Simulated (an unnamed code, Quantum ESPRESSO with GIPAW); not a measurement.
# K4Br2O: reducing one 17O shielding tensor by hand

A GIPAW calculation (PBE, plane-wave PAW, Quantum ESPRESSO with GIPAW in a patched development version; no macroscopic shape term) gives this shielding tensor, in ppm and Cartesian axes, for one O site of K4Br2O (atom 7; bound to K6; site symmetry 4/mmm):

```
   -152.31        0.00        0.00
      0.00     -152.31        0.00
      0.00        0.00     -149.31
```

The cell is the I4/mmm form of a database entry, static and at 0 K.

**Task.** Find the isotropic shielding, the principal values, span and skew, and the reduced anisotropy and asymmetry.

1. The isotropic value is a third of the trace: (-152.31 − 152.31 − 149.31) / 3 = -151.3 ppm.

2. Line positions depend to first order on the symmetric part alone, (σ + σᵀ)/2, which here differs from the tensor by rounding at most. Less the isotropic value it is

```
     -1.00        0.00        0.00
      0.00       -1.00        0.00
      0.00        0.00        2.00
```

3. For this traceless matrix D, let p = tr(D²)/6 = 1 and q = det(D)/2 = 1. With φ = arccos(q / p^(3/2)) / 3 = 0.00°, the eigenvalues are 2√p cos(φ + 120°·m): 2.0, -1.0 and -1.0. So σ11 = -152.3, σ22 = -152.3 and σ33 = -149.3 ppm.

4. Span Ω = σ33 − σ11 = 3.0 ppm. Skew κ = 3(σ_iso − σ22)/Ω = 1.00.

5. In the Haeberlen order, zz is the value farthest from σ_iso (-149.3), yy the nearest (-152.3). The reduced anisotropy is σ_zz − σ_iso = 2.0 ppm and η = (σ_yy − σ_xx)/(σ_zz − σ_iso) = 0.00. η = 0 and κ = ±1 follow from the axis through the site.

6. From the shielding alone, a static powder pattern of a rigid site is 3.0 ppm wide, with its peak 3.0 ppm from the most shielded edge; the quadrupolar coupling of this nucleus reshapes it and can swamp it.

Measured cost of this study's runs, whether or not they are used above (PBE, K4Br2O, 7 atoms, k-mesh 4×4×4, cutoff 55 Ry), all on 4 MPI ranks of Arm Neoverse V2, shared host:

| program | run | wall time |
| --- | --- | --- |
| Quantum ESPRESSO's pw.x | SCF | 2.1 min |
| Quantum ESPRESSO's gipaw.x | NMR shieldings | 33 min |

Each time is that of one step. Some steps read the files of earlier runs, which need not all be listed here.

[Banner, clock, file and message-heading lines were taken out of the pw.x and gipaw.x logs.]

[Logs are printed without paths, hosts, clocks, repeated set-up lines and the standing remarks that a program may print on its own settings, such as how far it seeks lower states.]

[Hosts, paths, dates, database ids (printed as entryN), source tags and the programs' standing remarks are cut or masked in the printed files.]

[This study's Quantum ESPRESSO runs used a patched development version (8.0dev).]
